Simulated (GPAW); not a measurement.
# CaF2 (Fm-3m): refractive index against wavelength

The refractive index of CaF2 (Fm-3m) below the direct gap (7.54 eV on the mesh) is read from one computed spectrum, n = √(Re ε).

It takes space group Fm-3m (No. 225, cubic). The conventional cell has a = 5.462 Å, b = 5.462 Å, c = 5.462 Å, α = 90.00°, β = 90.00°, γ = 90.00°. Ca on site a has 8 F at 2.37 Å as nearest neighbours. F on site c has 4 Ca at 2.37 Å as nearest neighbours.

Method: GPAW 26.7.0, PBE, RPA, k-mesh 10×10×10, local fields up to 70 eV, Lorentzian half width 0.12 eV.

Launch of the response step: `OMP_NUM_THREADS=1 python df.py`. The run took 78 s, its band step included, on 1 thread of Arm Neoverse V1, with other jobs on the host.

```tsv
wavelength (nm)	photon energy E (eV)	n
532	2.331	1.4831
450	2.755	1.4888
405	3.061	1.4937
365	3.397	1.4999
308	4.025	1.5140
266	4.661	1.5325
248	4.999	?
```

In the single-oscillator model n² − 1 = E₀E_d/(E₀² − E²), so 1/(n² − 1) = E₀/E_d − E²/(E₀E_d) is linear in E².

Working, on the rows shown:

| x = E² (eV²) | y = 1/(n² − 1) |
| --- | --- |
| 5.43137 | 0.833621 |
| 7.59115 | 0.822013 |
| 9.37179 | 0.812256 |
| 11.5384 | 0.800192 |
| 16.2043 | 0.773876 |
| 21.7255 | 0.741534 |

Means: x̄ = 11.977, ȳ = 0.79725. Σ(x − x̄)(y − ȳ) = -1.029, Σ(x − x̄)² = 182. Slope = -1.029 / 182 = -0.005655; intercept = ȳ − slope · x̄ = 0.86498. Turned back into n, the line misses the rows shown by at most 0.00035.

Problem. Fill in the last column of the withheld row.

Solution. At x = 24.994 the line gives y = 0.72364, that is 1.5433. The run gave 1.5445, so the extrapolation is off by 0.0012, 1.9 % of the range in the table.

Refitted with all rows, the slope is -0.005719 and the intercept 0.86559. These give E₀ = √(intercept/−slope) = 12.30 eV and E_d = E₀/intercept = 14.2 eV; E₀ is 1.6 times the direct gap. The electronic limit at long wavelengths, without lattice vibrations, is n = √(1 + 1/intercept) = 1.468. Excitons are left out; PBE gaps are as a rule too small. The values come from a sum over the points of one k-mesh and carry its error, which grows as the direct gap shrinks. This version of GPAW has incomplete matrix elements in the optical limit, which can lower ε − 1 by up to a tenth where first-row anions or d states rule.

[Logs are printed without paths, hosts, clocks, repeated set-up lines and the standing remarks that a program may print on its own settings, such as how far it seeks lower states.]
